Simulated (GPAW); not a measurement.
**Si2W: optical spectrum from first principles**

Aim: the dielectric function of Si2W, and the optical constants that follow from it.

Calculated with GPAW 26.7.0; DFT, LDA, plane-wave PAW (GPAW data sets), scalar-relativistic, RPA, optical limit.

## 1. The structure

It takes space group I4/mmm (No. 139, tetragonal). The conventional cell has a = 3.214 Å, b = 3.214 Å, c = 7.830 Å, α = 90.00°, β = 90.00°, γ = 90.00°. W has 10 Si at 2.62 Å nearest. Nearest to Si lie 5 Si at 2.59 to 2.63 Å and 5 W at 2.62 Å. Farther neighbours are not listed.

Structure file:

```cif
data_structure
_symmetry_space_group_name_H-M 'I4/mmm'
_symmetry_Int_Tables_number 139
_cell_length_a 3.2138
_cell_length_b 3.2138
_cell_length_c 7.8299
_cell_angle_alpha 90.000
_cell_angle_beta 90.000
_cell_angle_gamma 90.000
_cell_volume 80.87
loop_
_atom_site_label
_atom_site_type_symbol
_atom_site_symmetry_multiplicity
_atom_site_Wyckoff_symbol
_atom_site_fract_x
_atom_site_fract_y
_atom_site_fract_z
_atom_site_occupancy
W1 W 2 a 0.00000 0.00000 0.00000 1
Si1 Si 4 e 0.50000 0.50000 0.16530 1
```

## 2. Bands for the response

The response needs many more empty bands than the density does.

This step: DFT, LDA, plane-wave PAW (GPAW data sets), scalar-relativistic, bands at fixed density (GPAW 26.7.0).

nscf.py reads:

```python
from ase.dft.bandgap import bandgap
from gpaw import GPAW, FermiDirac

calc = GPAW('gs.gpw').fixed_density(kpts={'size': (13, 13, 13), 'gamma': True}, nbands=38, convergence={'bands': 32},
                                    occupations=FermiDirac(0.05), txt='nscf.txt')
print('gap (eV)', bandgap(calc, output=None)[0])
print('direct gap (eV)', bandgap(calc, direct=True, output=None)[0])
print('top band over the Fermi level (eV)', min(calc.get_eigenvalues(kpt=k)[31] for k in range(len(calc.get_ibz_k_points()))) - calc.get_fermi_level())
calc.write('full.gpw', mode='all')
```

Started as:

```console
$ OMP_NUM_THREADS=1 python nscf.py
```

Numbers of over 12 decimals in the logs are rounded to 6 here.

What it wrote:

```text
Diagonalizing LCAO Hamiltonian
Converting LCAO to pw mode
convergence criteria:
- Maximum integral of absolute [eigenst]ate change: 4e-08 eV^2 / valence electron
maximum number of iterations: 150

SCF iterations
|iter     |      energy | eigst |  dens |
|iter:   1||             | +2.94 |       |
|iter:   2||             | +1.03 |       |
|iter:   3||             | -0.09 |       |
|iter:   4||             | -1.05 |       |
|iter:   5||             | -2.03 |       |
|iter:   6||             | -3.18 |       |
|iter:   7||             | -4.23 |       |
|iter:   8||             | -5.16 |       |
|iter:   9||             | -5.93 |       |
|iter:  10||             | -6.61 |       |
|iter:  11||             | -7.25 |       |
|iter:  12||             | -7.81c|       |
SCF steps: 12
  __  _  _
 | _ |_)|_||  |
 |__||  | ||/\| - 26.7.0

Versions:
  Python: 3.12.14
  ASE:    3.29.0
  Numpy:  2.5.5
  Scipy:  1.18.1
  Libxc:  7.0.0

Input parameters:
  mode=PW(ecut=500.0),
  convergence={'bands': 32},
  gpts=array([24, 24, 24]),
  kpts=MonkhorstPack(size=(13, 13, 13), gamma=True),
  maxiter=150,
  nbands=38,
  occupations=Occupations(name='fermi-dirac', width=0.05, fixmagmom=False),
  parallel={},
  xc=XC(name='LDA')

--- standard output ---
gap (eV) 0.0
direct gap (eV) 0.0
top band over the Fermi level (eV) 22.906244
```

Elapsed: 3.7 min, on 1 thread of Arm Neoverse V1, shared host; peak memory 0.33 GiB.

## 3. Dielectric function, RPA

Transitions between filled and empty bands, summed over the zone, give the optical response, so mesh, band count and broadening shape it.

The induced potential is part of this response.

This step: DFT, LDA, plane-wave PAW (GPAW data sets), scalar-relativistic, RPA, optical limit (GPAW 26.7.0).

df.py reads:

```python
from gpaw.response.df import DielectricFunction

df = DielectricFunction('full.gpw', frequencies={'type': 'nonlinear', 'domega0': 0.03, 'omega2': 8},
                        ecut=50,
                        eta=0.15,
                        nbands=32,
                        rate=0.05,
                        txt='df.txt')
for direction in ['x', 'z']:
    df.get_dielectric_function(xc='RPA', direction=direction, filename=f'df_{direction}.csv')
```

Started as:

```console
$ OMP_NUM_THREADS=1 python df.py
```

What it wrote:

```text
Using integrator: PointIntegrator
NonLinearFrequencyDescriptor(from 0.000 to 101.651 eV, 542 points)
Nonperiodic BCs:  [False False False]
Using integrator: PointIntegrator
NonLinearFrequencyDescriptor(from 0.000 to 101.651 eV, 542 points)
Nonperiodic BCs:  [False False False]
Using integrator: PointIntegrator

Calculating chi0 body with:
    Ground state adapter containing:
    Number of spins: 1
    Number of kpoints: 2197
    Number of irreducible kpoints: 196
    Number of completely occupied states: 9
    Number of partially occupied states: 12

    Linear response parametrization:
    q_c: [0.0, 0.0, 0.0]
    Number of frequency points: 542
    Planewave cutoff: 50.0
    Number of bands: 32
    Number of planewaves: 33
    Broadening (eta): 0.15

Integrating chi0 body.

Symmetries of q_c:
    Direct symmetries (Uq -> q): 16
    Indirect symmetries (TUq -> q): 0
In total 16 allowed symmetries.

196 groups of equivalent kpoints. 91.078744% reduction.

Integral kind: spectral function

Calculating chi0 optical extensions with:
    Ground state adapter containing:
    Number of spins: 1
    Number of kpoints: 2197
    Number of irreducible kpoints: 196
    Number of completely occupied states: 9
    Number of partially occupied states: 12

    Linear response parametrization:
    Number of frequency points: 542
    Planewave cutoff: 50.0
    Number of bands: 32
    Number of planewaves: 33
    Broadening (eta): 0.15
Integrating chi0 head and wings.

Symmetries of q_c:
    Direct symmetries (Uq -> q): 16
    Indirect symmetries (TUq -> q): 0
In total 16 allowed symmetries.

196 groups of equivalent kpoints. 91.078744% reduction.

Integral kind: spectral function wings

Calculating drude chi0 with:
    Number of frequency points:542
    Plasma frequency decay rate: 0.05 eV

    Ground state adapter containing:
    Number of spins: 1
    Number of kpoints: 2197
    Number of irreducible kpoints: 196
    Number of completely occupied states: 9
    Number of partially occupied states: 12

Symmetries of q_c:
    Direct symmetries (Uq -> q): 16
    Indirect symmetries (TUq -> q): 0
In total 16 allowed symmetries.

196 groups of equivalent kpoints. 91.078744% reduction.

Integral kind: intraband
Plasma frequency:
[[1.56+0.j 0.  +0.j 0.  -0.j]
 [0.  +0.j 1.56+0.j 0.  +0.j]
 [0.  -0.j 0.  +0.j 3.06+0.j]]
```

Wall time 46 s (1 thread); peak memory 0.26 GiB.

Some rows of df_x.csv (energy; Re and Im without local fields; Re and Im with them):

```text
0.000000, 1000.355980, 0.000000, 999.868026, 0.000000
0.460735, 10.421036, 4.313266, 9.931793, 4.270080
0.943989, 18.793345, 2.409973, 18.304089, 2.385895
1.451455, 20.791630, 5.053131, 20.197133, 4.977478
1.984998, 23.490113, 6.848369, 22.581083, 6.501727
2.546682, 22.304053, 14.008763, 21.754854, 12.906079
3.138794, 18.415564, 15.492872, 18.578540, 14.485246
3.763875, 18.694918, 22.752823, 19.384017, 21.896834
4.424758, 9.585129, 23.136546, 10.200865, 23.036441
5.124608, 1.139405, 26.995243, 1.683405, 27.247899
5.866977, -4.589427, 20.797274, -4.455735, 20.887104
6.655862, -10.288124, 15.658497, -10.193502, 15.961825
7.495775, -9.389013, 8.209082, -9.436263, 8.391137
8.391833, -6.814333, 4.894992, -6.958510, 4.968209
9.349861, -5.240764, 3.662790, -5.325456, 3.636858
10.376517, -4.346750, 2.004564, -4.386594, 1.990129
11.479449, -3.144182, 1.444191, -3.172647, 1.421464
12.667487, -2.372951, 1.034102, -2.391387, 1.017057
13.950874, -1.870700, 0.728435, -1.883634, 0.724688
```

Sum at mesh points, not converged in k. Table of Im ε by photon energy; read off at these points:

```csv
photon energy (eV),E ∥ x,E ∥ z
0.50,4.06,7.96
1.00,2.66,2.81
1.50,5.16,6.72
2.00,6.62,14.9
2.50,12.6,30.1
2.86,15.6,35.9
3.00,14.4,33.4
3.50,16.4,21.5
4.00,25.0,19.7
4.50,23.6,19.7
5.00,27.2,19.4
5.08,27.4,19.0
5.50,22.6,16.9
6.00,20.1,17.2
6.50,17.7,16.9
7.00,12.4,15.6
7.50,8.36,10.3
8.00,6.16,7.24
8.50,4.78,5.04
9.00,3.64,3.74
9.50,3.34,2.88
10.00,2.75,2.26
10.50,1.94,1.53
11.00,1.71,1.42
11.50,1.42,1.05
12.00,1.36,0.915
12.50,1.06,0.787
13.00,0.965,0.653
13.50,0.872,0.598
```

Values under 1 per cm are given as 1; sum at mesh points, not converged in k. Absorption coefficient against photon energy:

```csv
photon energy (eV),E ∥ x (1/cm),E ∥ z (1/cm)
0.5,29808,1.8e5
1.0,30903,33132
1.5,86421,92138
2.0,1.4e5,2.5e5
2.5,3.3e5,6.7e5
3.0,4.8e5,1.1e6
3.5,6.0e5,1.1e6
4.0,1.1e6,1.2e6
4.5,1.3e6,1.3e6
5.0,1.7e6,1.6e6
5.5,2.0e6,1.7e6
6.0,2.2e6,2.0e6
6.5,2.5e6,2.2e6
7.0,2.6e6,2.6e6
7.5,2.5e6,2.7e6
8.0,2.4e6,2.6e6
8.5,2.4e6,2.6e6
9.0,2.3e6,2.5e6
9.5,2.3e6,2.4e6
10.0,2.4e6,2.4e6
10.5,2.2e6,2.3e6
11.0,2.2e6,2.3e6
11.5,2.1e6,2.2e6
12.0,2.1e6,2.1e6
12.5,2.0e6,2.1e6
13.0,2.0e6,2.0e6
13.5,2.0e6,2.0e6
```

Sum at mesh points, not converged in k. Table of reflectivity at normal incidence by photon energy; read off at these points:

```csv
photon energy (eV),E ∥ x (%),E ∥ z (%)
0.500,31.5,72.5
0.750,36.1,28.4
1.000,39.5,39.5
1.250,41.1,44.1
1.500,41.4,47.3
1.750,41.8,50.1
2.000,43.8,51.6
2.250,46.0,55.3
2.500,46.1,56.1
2.750,46.8,57.9
3.000,45.4,58.7
3.250,45.9,56.8
3.500,47.6,52.5
3.750,50.7,51.2
4.000,52.5,50.8
4.250,52.2,48.8
4.500,51.8,50.0
4.750,53.6,53.5
5.000,56.2,53.5
5.250,58.4,54.0
5.500,57.4,51.7
5.750,58.4,54.4
6.000,59.6,55.4
6.250,60.1,54.4
6.500,62.9,56.5
6.750,66.1,60.3
7.000,66.6,62.6
7.250,68.4,67.4
7.500,68.7,68.8
7.750,69.2,70.0
8.000,68.3,69.3
8.250,69.1,71.2
8.500,68.4,72.6
8.750,68.3,73.0
8.895,69.6,73.1
9.000,69.0,72.8
9.250,66.0,73.3
9.500,67.2,74.2
9.750,66.0,75.1
10.000,70.3,75.4
10.250,72.6,77.4
10.306,72.8,78.1
10.376,72.5,78.6
10.500,71.3,78.1
10.750,69.8,75.5
11.000,70.4,76.7
11.250,70.9,78.3
11.500,70.2,78.3
11.750,68.8,78.0
12.000,68.4,77.4
12.250,71.1,77.5
12.500,70.1,77.0
12.750,69.3,77.4
13.000,68.8,77.5
13.250,69.4,76.1
13.500,67.9,76.9
13.750,68.7,77.7
```

The loss function −Im 1/ε at q → 0 has structure finer than the step of the table below, so its rows give means over 0.5 eV, whole bins alone (the curve runs from 0.305 to 14.0 eV). Peaks (eV: height): E ∥ x 0.34: 0.130, 13.60: 0.187; E ∥ z 0.59: 0.184, 13.34: 0.133.

Sum at mesh points, not converged in k. Loss function −Im 1/ε at q → 0 against energy loss; means over each step:

```csv
energy loss (eV),E ∥ x,E ∥ z
1.0,0.00828,0.0106
1.5,0.0115,0.00825
2.0,0.0120,0.0122
2.5,0.0193,0.0190
3.0,0.0258,0.0288
3.5,0.0247,0.0441
4.0,0.0298,0.0499
4.5,0.0360,0.0481
5.0,0.0363,0.0505
5.5,0.0431,0.0565
6.0,0.0465,0.0569
6.5,0.0459,0.0549
7.0,0.0479,0.0493
7.5,0.0529,0.0481
8.0,0.0611,0.0539
8.5,0.0695,0.0552
9.0,0.0789,0.0613
9.5,0.0899,0.0633
10.0,0.0843,0.0658
10.5,0.0927,0.0690
11.0,0.105,0.0781
11.5,0.118,0.0814
12.0,0.133,0.0935
12.5,0.142,0.106
13.0,0.163,0.117
13.5,0.182,0.130
```

Sum at mesh points, not converged in k. Im ε, E ∥ x against photon energy; read off at these points:

```csv
photon energy (eV),without local fields,with local fields
0.50,4.11,4.06
1.00,2.68,2.66
1.50,5.23,5.16
2.00,6.98,6.62
2.50,13.7,12.6
3.00,15.5,14.4
3.50,17.3,16.4
4.00,25.5,25.0
4.50,23.6,23.6
5.00,27.1,27.2
5.08,27.2,27.4
5.50,22.3,22.6
6.00,20.1,20.1
6.50,17.5,17.7
7.00,12.2,12.4
7.50,8.18,8.36
8.00,6.00,6.16
8.50,4.73,4.78
9.00,3.63,3.64
9.50,3.37,3.34
10.00,2.77,2.75
10.50,1.96,1.94
11.00,1.74,1.71
11.50,1.44,1.42
12.00,1.39,1.36
12.50,1.08,1.06
13.00,0.991,0.965
13.50,0.895,0.872
```

From ε follow the optical constants at some laser and lamp lines:

```csv
wavelength (nm),n x,k x,R (%) x,1/α x,n z,k z,R (%) z,1/α z
1550,4.05,0.307,36.7,402 nm,3.52,0.420,31.6,294 nm
1064,4.49,0.409,40.7,207 nm,4.77,0.404,43.0,210 nm
800,4.53,0.588,41.4,108 nm,5.39,0.692,47.8,92 nm
405,4.57,1.568,45.4,21 nm,4.40,3.656,58.6,8.8 nm
365,4.70,1.642,46.6,18 nm,3.58,3.223,54.3,9.0 nm
308,4.64,2.707,52.6,9.1 nm,3.40,2.866,50.7,8.6 nm
193,2.45,3.718,61.9,4.1 nm,2.58,3.267,56.1,4.7 nm
```

In reflection the computed colour is light grey: x = 0.306, y = 0.325, luminous reflectivity 50 %.

## 4. Outcome

What this shows: At this level (LDA, RPA) Si2W is a metal. The mesh is too coarse to trust the carriers' weight, the reflectivity or the colour to better than tens of per cent. In reflection the computed colour is light grey: x = 0.306, y = 0.325, luminous reflectivity 50 %. The carriers' damping of 0.05 eV is typed, not computed; it shapes the response at the lowest energies. Spin-orbit coupling is left out although heavy atoms are present. In this version of GPAW the matrix elements of the optical limit are incomplete, which can lower ε − 1 by up to a tenth where first-row anions or d states rule, and shift it by more in d metals. GPAW's carrier term has the form −ωp²/(ω + i·rate)², which damps like twice the rate and fails at low energy, so the curves leave the lowest energies out. The sum runs over mesh points 0.21 Å⁻¹ apart with no interpolation, so peaks are partly noise of the mesh, and the Drude plasma energy, a sum over the Fermi surface, isn't converged.

[Machine, clock and banner lines and Python warnings are left out of the logs.]

[Logs are printed without paths, hosts, clocks, repeated set-up lines and the standing remarks that a program may print on its own settings, such as how far it seeks lower states.]

[Hosts, paths, dates, database ids (printed as entryN), source tags and the programs' standing remarks are cut or masked in the printed files.]
